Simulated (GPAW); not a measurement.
**Energy-loss spectra of SiC (Moissanite 3C) at finite momentum**

What would EELS show for SiC (Moissanite 3C) at finite q?

Calculated with GPAW 26.7.0; DFT, PBE, plane-wave PAW (GPAW data sets), scalar-relativistic, RPA, finite momentum transfer.

## Step 1: The starting structure

It takes space group F-43m (No. 216, cubic). Conventional cell: a = 4.358 Å, b = 4.358 Å, c = 4.358 Å, α = 90.00°, β = 90.00°, γ = 90.00°. Nearest to Si lie 4 C at 1.89 Å. C has 4 Si at 1.89 Å nearest. Farther neighbours are not listed.

Structure file:

```cif
data_structure
_symmetry_space_group_name_H-M 'F-43m'
_symmetry_Int_Tables_number 216
_cell_length_a 4.3580
_cell_length_b 4.3580
_cell_length_c 4.3580
_cell_angle_alpha 90.000
_cell_angle_beta 90.000
_cell_angle_gamma 90.000
_cell_volume 82.77
loop_
_atom_site_label
_atom_site_type_symbol
_atom_site_symmetry_multiplicity
_atom_site_Wyckoff_symbol
_atom_site_fract_x
_atom_site_fract_y
_atom_site_fract_z
_atom_site_occupancy
Si1 Si 4 a 0.00000 0.00000 0.00000 1
C1 C 4 c 0.25000 0.25000 0.25000 1
```

## Step 2: Ground state

First the ground state: is it a metal or has it a gap?

This step: DFT, PBE, plane-wave PAW (GPAW data sets), scalar-relativistic, ground state (GPAW 26.7.0).

gs.py

```python
from ase import Atoms
from ase.dft.bandgap import bandgap
from gpaw import GPAW, PW, FermiDirac

atoms = Atoms(['Si', 'C'],
              cell=[[0.000000000000, 2.179000000000, 2.179000000000],
                    [2.179000000000, 0.000000000000, 2.179000000000],
                    [2.179000000000, 2.179000000000, 0.000000000000]],
              scaled_positions=[[0.000000000000, 0.000000000000, 0.000000000000],
                                [0.750000000000, 0.750000000000, 0.750000000000]],
              pbc=[True, True, True])
atoms.calc = GPAW(mode=PW(500), xc='PBE', kpts={'size': (10, 10, 10), 'gamma': True},
                  occupations=FermiDirac(0.05), maxiter=150, txt='gs.txt')
print('energy (eV)', atoms.get_potential_energy())
print('Fermi level (eV)', atoms.calc.get_fermi_level())
print('valence electrons', atoms.calc.get_number_of_electrons())
print('gap (eV)', bandgap(atoms.calc, output=None)[0])
print('direct gap (eV)', bandgap(atoms.calc, direct=True, output=None)[0])
atoms.calc.write('gs.gpw')
```

The run is started by

```
OMP_NUM_THREADS=1 python gs.py
```

Numbers of over 12 decimals in the logs are rounded to 6 here.

The program printed:

```text
__  _  _
 | _ |_)|_||  |
 |__||  | ||/\| - 26.7.0

Versions:
  Python: 3.12.14
  ASE:    3.29.0
  Numpy:  2.5.5
  Scipy:  1.18.1
  Libxc:  7.0.0

Input parameters:
  mode=PW(ecut=500.0),
  kpts=MonkhorstPack(size=(10, 10, 10), gamma=True),
  maxiter=150,
  occupations=Occupations(name='fermi-dirac', width=0.05, fixmagmom=False),
  xc=XC(name='PBE')

Diagonalizing LCAO Hamiltonian
Converting LCAO to pw mode

[...]
|          6 |        15.551 |     0.000 |
|          7 |        15.551 |     0.000 |

Gap: 1.350 eV
Transition (v -> c):
  (s=0, k=0, n=3, [0.00, 0.00, 0.00]) -> (s=0, k=41, n=4, [0.50, 0.50, 0.00])
Direct/indirect transitions are different
Direct gap: 4.542 eV
Transition at: (s=0, k=41, n=3, [0.50, 0.50, 0.00])

--- standard output ---
energy (eV) -14.966723
Fermi level (eV) 8.943538
valence electrons 8.0
gap (eV) 1.350128
direct gap (eV) 4.542174
[key lines of the parts left out:]
Converged in 8 steps
Free energy:     -14.966723
dipole moment: (-8.038392, -8.038392, -8.038392)  # |e|*Ang
```

Elapsed: 4.6 s, on 1 thread of Arm Neoverse V1, shared host; peak memory 0.12 GiB.

Numbers from this step:

| Item | Value |
| --- | --- |
| energy | -14.97 eV |
| Fermi energy | 8.944 eV |
| gap on the k-mesh | 1.350 eV |
| direct gap on the mesh | 4.542 eV |
| electrons | 8 |

There is a gap, 1.35 eV on this mesh (points off the mesh can give less).

## Step 3: Bands for the response

The response needs many more empty bands than the density does.

This step: DFT, PBE, plane-wave PAW (GPAW data sets), scalar-relativistic, bands at fixed density (GPAW 26.7.0).

nscf.py

```python
from ase.dft.bandgap import bandgap
from gpaw import GPAW, FermiDirac

calc = GPAW('gs.gpw').fixed_density(kpts={'size': (18, 18, 18), 'gamma': True}, nbands=30, convergence={'bands': 24},
                                    occupations=FermiDirac(0.001), txt='nscf.txt')
print('gap (eV)', bandgap(calc, output=None)[0])
print('direct gap (eV)', bandgap(calc, direct=True, output=None)[0])
print('top band over the Fermi level (eV)', min(calc.get_eigenvalues(kpt=k)[23] for k in range(len(calc.get_ibz_k_points()))) - calc.get_fermi_level())
calc.write('full.gpw', mode='all')
```

The run is started by

```
OMP_NUM_THREADS=1 python nscf.py
```

The program printed:

```text
Diagonalizing LCAO Hamiltonian
Converting LCAO to pw mode
convergence criteria:
- Maximum integral of absolute [eigenst]ate change: 4e-08 eV^2 / valence electron
maximum number of iterations: 150

SCF iterations
|iter     |      energy | eigst |  dens |
|iter:   1||             | +3.44 |       |
|iter:   2||             | +1.69 |       |
|iter:   3||             | -0.51 |       |
[...]
|iter:   7||             | -5.90 |       |
|iter:   8||             | -6.74 |       |
|iter:   9||             | -7.47c|       |
SCF steps: 9
  __  _  _
 | _ |_)|_||  |
 |__||  | ||/\| - 26.7.0

Versions:
  Python: 3.12.14
  ASE:    3.29.0
  Numpy:  2.5.5
  Scipy:  1.18.1
  Libxc:  7.0.0

Input parameters:
  mode=PW(ecut=500.0),
  convergence={'bands': 24},
  gpts=array([16, 16, 16]),
  kpts=MonkhorstPack(size=(18, 18, 18), gamma=True),
  maxiter=150,
  nbands=30,
  occupations=Occupations(name='fermi-dirac', width=0.001, fixmagmom=False),
  parallel={},
  xc=XC(name='PBE')

--- standard output ---
gap (eV) 1.350128
direct gap (eV) 4.542174
top band over the Fermi level (eV) 41.168437
```

Elapsed: 44 s, on 1 thread; peak memory 0.2 GiB.

## Step 4: Loss at finite momentum

The inverse dielectric function at finite momentum is what electrons and inelastic X-rays measure.

This step: DFT, PBE, plane-wave PAW (GPAW data sets), scalar-relativistic, RPA, finite momentum transfer (GPAW 26.7.0).

eels.py

```python
import numpy as np
from gpaw.response.df import DielectricFunction

df = DielectricFunction('full.gpw', frequencies={'type': 'nonlinear', 'domega0': 0.03, 'omega2': 8},
                        ecut=60,
                        eta=0.2,
                        nbands=24,
                        txt='df.txt')
for i, q_c in enumerate([[0.0555555556, 0.0000000000, 0.0000000000], [0.1111111111, 0.0000000000, 0.0000000000], [0.1666666667, 0.0000000000, 0.0000000000], [0.2222222222, 0.0000000000, 0.0000000000], [0.3333333333, 0.0000000000, 0.0000000000], [0.3888888889, 0.0000000000, 0.0000000000]]):
    df.get_eels_spectrum(xc='RPA', q_c=np.array(q_c), filename=f'eels_{i}.csv')
```

The run is started by

```
OMP_NUM_THREADS=1 python eels.py
```

The program printed:

```text
Using integrator: PointIntegrator
NonLinearFrequencyDescriptor(from 0.000 to 68.379 eV, 503 points)
Nonperiodic BCs:  [False False False]
Using integrator: PointIntegrator
NonLinearFrequencyDescriptor(from 0.000 to 68.379 eV, 503 points)
Nonperiodic BCs:  [False False False]

Calculating chi0 body with:
    Ground state adapter containing:
    Number of spins: 1
    Number of kpoints: 5832
    Number of irreducible kpoints: 195
    Number of completely occupied states: 4
    Number of partially occupied states: 4

    Linear response parametrization:
    q_c: [0.0555555556, 0.0, 0.0]
    Number of frequency points: 503
    Planewave cutoff: 60.0
    Number of bands: 24
    Number of planewaves: 18
    Broadening (eta): 0.2

Integrating chi0 body.

Symmetries of q_c:
    Direct symmetries (Uq -> q): 6
    Indirect symmetries (TUq -> q): 0
In total 6 allowed symmetries.

1140 groups of equivalent kpoints. 80.452675% reduction.

Integral kind: spectral function
```

It took 63 s on 1 thread; peak memory 0.21 GiB.

This step gave:

| Item | Value |
| --- | --- |
| centre of weight of the strongest loss peak in the window | 22.71 eV |

The loss function −Im 1/ε(q,E) has structure finer than the step of the table below, so its rows give means over 2 eV, whole bins alone (the curve runs from 0 to 36 eV). Peaks (eV: height): q = 0.14 Å⁻¹ 21.8: 3.98; q = 0.28 Å⁻¹ 21.8: 3.52; q = 0.42 Å⁻¹ 25.0: 3.20; q = 0.55 Å⁻¹ 25.0: 3.32; q = 0.83 Å⁻¹ 25.3: 2.80.

The momentum lies along (-0.58, 0.58, 0.58). Table of loss function −Im 1/ε(q,E) by energy loss; means over each step:

| energy loss (eV) | q = 0.14 Å⁻¹ | q = 0.28 Å⁻¹ | q = 0.42 Å⁻¹ | q = 0.55 Å⁻¹ | q = 0.83 Å⁻¹ | q = 0.97 Å⁻¹ |
| --- | --- | --- | --- | --- | --- | --- |
| 2 | 0.00199 | 0.00191 | 0.00182 | 0.00172 | 0.00155 | 0.00151 |
| 4 | 0.00704 | 0.00620 | 0.00626 | 0.00663 | 0.00621 | 0.00571 |
| 6 | 0.0349 | 0.0339 | 0.0296 | 0.0247 | 0.0178 | 0.0157 |
| 8 | 0.0859 | 0.0802 | 0.0740 | 0.0668 | 0.0463 | 0.0403 |
| 10 | 0.122 | 0.115 | 0.107 | 0.0970 | 0.0920 | 0.0865 |
| 12 | 0.198 | 0.193 | 0.182 | 0.165 | 0.143 | 0.143 |
| 14 | 0.299 | 0.288 | 0.275 | 0.260 | 0.216 | 0.193 |
| 16 | 0.411 | 0.405 | 0.391 | 0.372 | 0.322 | 0.307 |
| 18 | 0.731 | 0.727 | 0.728 | 0.716 | 0.614 | 0.575 |
| 20 | 1.72 | 1.63 | 1.52 | 1.41 | 1.30 | 1.14 |
| 22 | 3.53 | 3.27 | 2.85 | 2.37 | 1.50 | 1.29 |
| 24 | 2.91 | 2.97 | 2.98 | 2.88 | 2.13 | 1.66 |
| 26 | 1.67 | 1.77 | 1.91 | 2.08 | 2.24 | 2.02 |
| 28 | 0.634 | 0.676 | 0.750 | 0.864 | 1.20 | 1.35 |
| 30 | 0.464 | 0.487 | 0.526 | 0.593 | 0.856 | 1.04 |
| 32 | 0.359 | 0.378 | 0.415 | 0.473 | 0.650 | 0.781 |
| 34 | 0.322 | 0.338 | 0.365 | 0.405 | 0.546 | 0.650 |

## Step 5: Loss with ALDA

ALDA on top of RPA lets exchange and correlation respond too.

This step: DFT, PBE, plane-wave PAW (GPAW data sets), scalar-relativistic, linear-response TDDFT with the ALDA kernel, finite momentum transfer (GPAW 26.7.0).

eels.py, as its differences from that of step 4:

```diff
@@ -9,2 +9,2 @@
 for i, q_c in enumerate([[0.0555555556, 0.0000000000, 0.0000000000], [0.1111111111, 0.0000000000, 0.0000000000], [0.1666666667, 0.0000000000, 0.0000000000], [0.2222222222, 0.0000000000, 0.0000000000], [0.3333333333, 0.0000000000, 0.0000000000], [0.3888888889, 0.0000000000, 0.0000000000]]):
-    df.get_eels_spectrum(xc='RPA', q_c=np.array(q_c), filename=f'eels_{i}.csv')
+    df.get_eels_spectrum(xc='ALDA', q_c=np.array(q_c), filename=f'eels_{i}.csv')
```

The run is started by

```
OMP_NUM_THREADS=1 python eels.py
```

The program printed:

```text
Using integrator: PointIntegrator
NonLinearFrequencyDescriptor(from 0.000 to 68.379 eV, 503 points)
Nonperiodic BCs:  [False False False]
Using integrator: PointIntegrator
NonLinearFrequencyDescriptor(from 0.000 to 68.379 eV, 503 points)
Nonperiodic BCs:  [False False False]

Calculating chi0 body with:
    Ground state adapter containing:
    Number of spins: 1
    Number of kpoints: 5832
    Number of irreducible kpoints: 195
    Number of completely occupied states: 4
    Number of partially occupied states: 4

    Linear response parametrization:
    q_c: [0.0555555556, 0.0, 0.0]
    Number of frequency points: 503
    Planewave cutoff: 60.0
    Number of bands: 24
    Number of planewaves: 18
    Broadening (eta): 0.2

Integrating chi0 body.

Symmetries of q_c:
    Direct symmetries (Uq -> q): 6
    Indirect symmetries (TUq -> q): 0
In total 6 allowed symmetries.

1140 groups of equivalent kpoints. 80.452675% reduction.

Integral kind: spectral function
```

Wall time 65 s (1 thread); peak memory 0.3 GiB.

This step gave:

* centre of weight of the strongest loss peak in the window: 22.69 eV

The momentum lies along (-0.58, 0.58, 0.58). The loss function −Im 1/ε(q,E) by energy loss; read off at these points:

| energy loss (eV) | q = 0.14 Å⁻¹ | q = 0.28 Å⁻¹ | q = 0.42 Å⁻¹ | q = 0.55 Å⁻¹ | q = 0.83 Å⁻¹ | q = 0.97 Å⁻¹ |
| --- | --- | --- | --- | --- | --- | --- |
| 0.0 | 0 | 0 | 0 | 0 | 0 | 0 |
| 1.0 | 9.3e-4 | 9.0e-4 | 8.7e-4 | 8.3e-4 | 7.4e-4 | 6.9e-4 |
| 2.0 | 0.00194 | 0.00188 | 0.00181 | 0.00173 | 0.00156 | 0.00148 |
| 3.0 | 0.00319 | 0.00308 | 0.00296 | 0.00287 | 0.00314 | 0.00325 |
| 4.0 | 0.00527 | 0.00498 | 0.00505 | 0.00638 | 0.00652 | 0.00597 |
| 5.0 | 0.0189 | 0.0164 | 0.0143 | 0.0128 | 0.0104 | 0.00910 |
| 6.0 | 0.0347 | 0.0328 | 0.0290 | 0.0252 | 0.0191 | 0.0160 |
| 7.0 | 0.0567 | 0.0577 | 0.0511 | 0.0427 | 0.0295 | 0.0260 |
| 8.0 | 0.0871 | 0.0830 | 0.0839 | 0.0709 | 0.0482 | 0.0433 |
| 9.0 | 0.0966 | 0.0908 | 0.0808 | 0.0829 | 0.0746 | 0.0678 |
| 10.0 | 0.122 | 0.107 | 0.103 | 0.0979 | 0.0996 | 0.0953 |
| 11.0 | 0.140 | 0.149 | 0.135 | 0.126 | 0.128 | 0.138 |
| 12.0 | 0.206 | 0.185 | 0.185 | 0.175 | 0.159 | 0.159 |
| 13.0 | 0.220 | 0.235 | 0.213 | 0.203 | 0.176 | 0.181 |
| 14.0 | 0.284 | 0.280 | 0.283 | 0.270 | 0.238 | 0.207 |
| 15.0 | 0.338 | 0.342 | 0.321 | 0.310 | 0.288 | 0.272 |
| 16.0 | 0.383 | 0.377 | 0.369 | 0.355 | 0.345 | 0.327 |
| 17.0 | 0.497 | 0.511 | 0.501 | 0.507 | 0.475 | 0.473 |
| 18.0 | 0.702 | 0.716 | 0.750 | 0.722 | 0.672 | 0.664 |
| 19.0 | 0.944 | 0.946 | 0.970 | 1.05 | 0.938 | 0.832 |
| 20.0 | 1.57 | 1.57 | 1.45 | 1.43 | 1.47 | 1.35 |
| 21.0 | 2.91 | 2.72 | 2.51 | 2.12 | 1.63 | 1.46 |
| 21.8 | 4.03 | 3.57 | 2.95 | 2.39 | 1.51 | 1.38 |
| 22.0 | 3.80 | 3.40 | 3.03 | 2.45 | 1.59 | 1.38 |
| 23.0 | 3.57 | 3.50 | 3.32 | 2.91 | 1.74 | 1.47 |
| 24.0 | 3.03 | 3.15 | 3.19 | 3.02 | 2.37 | 1.80 |
| 24.8 | 2.60 | 2.73 | 3.13 | 3.36 | 2.91 | 2.19 |
| 25.0 | 2.49 | 2.75 | 3.15 | 3.25 | 2.90 | 2.26 |
| 26.0 | 1.50 | 1.46 | 1.55 | 1.75 | 2.11 | 2.13 |
| 27.0 | 0.843 | 0.895 | 0.989 | 1.11 | 1.44 | 1.53 |
| 28.0 | 0.605 | 0.644 | 0.698 | 0.806 | 1.15 | 1.29 |
| 29.0 | 0.575 | 0.607 | 0.659 | 0.730 | 0.992 | 1.19 |
| 30.0 | 0.502 | 0.511 | 0.549 | 0.627 | 0.861 | 1.01 |
| 31.0 | 0.405 | 0.444 | 0.486 | 0.541 | 0.749 | 0.884 |
| 32.0 | 0.399 | 0.412 | 0.438 | 0.496 | 0.636 | 0.772 |
| 33.0 | 0.367 | 0.368 | 0.408 | 0.453 | 0.586 | 0.687 |
| 34.0 | 0.351 | 0.368 | 0.378 | 0.414 | 0.543 | 0.628 |
| 35.0 | 0.306 | 0.326 | 0.366 | 0.397 | 0.474 | 0.546 |
| 36.0 | 0.275 | 0.281 | 0.301 | 0.338 | 0.416 | 0.468 |

The centre of weight of the strongest loss peak stays at 22.7 eV, at about the same cost with the bands' step included (this step alone took 65 s, against 63 s).

The loss function −Im 1/ε(q,E) (q = 0.14 Å⁻¹) has its highest peak at 21.8 eV.

## Step 6: Outcome

```
centre of weight of the strongest loss peak in the window (loss at finite momentum, q = 0.14 per Å) : 22.7 eV
centre of weight of the strongest loss peak in the window (loss with ALDA, q = 0.14 per Å)          : 22.7 eV
```

What this shows: The centre of weight of the loss peak changes by under 1 % in “loss with ALDA”. At q = 0.14 Å⁻¹ the loss function has distinct maxima near 21.7 eV. Loss with ALDA: the centre of weight of the main loss peak, taken over the points above half height, moves from 22.7 eV at q = 0.14 Å⁻¹ to 24.6 eV at 0.97 Å⁻¹. Heights and fine structure depend on the k-mesh and the broadening typed. The window ends at 36 eV, and stronger loss can lie above it. Excitons are missing, and the PBE gap shifts the onset of loss.

[Machine, clock and banner lines and Python warnings are left out of the logs.]

[Logs are printed without paths, hosts, clocks, repeated set-up lines and the standing remarks that a program may print on its own settings, such as how far it seeks lower states.]

[Hosts, paths, dates, database ids (printed as entryN), source tags and the programs' standing remarks are cut or masked in the printed files.]
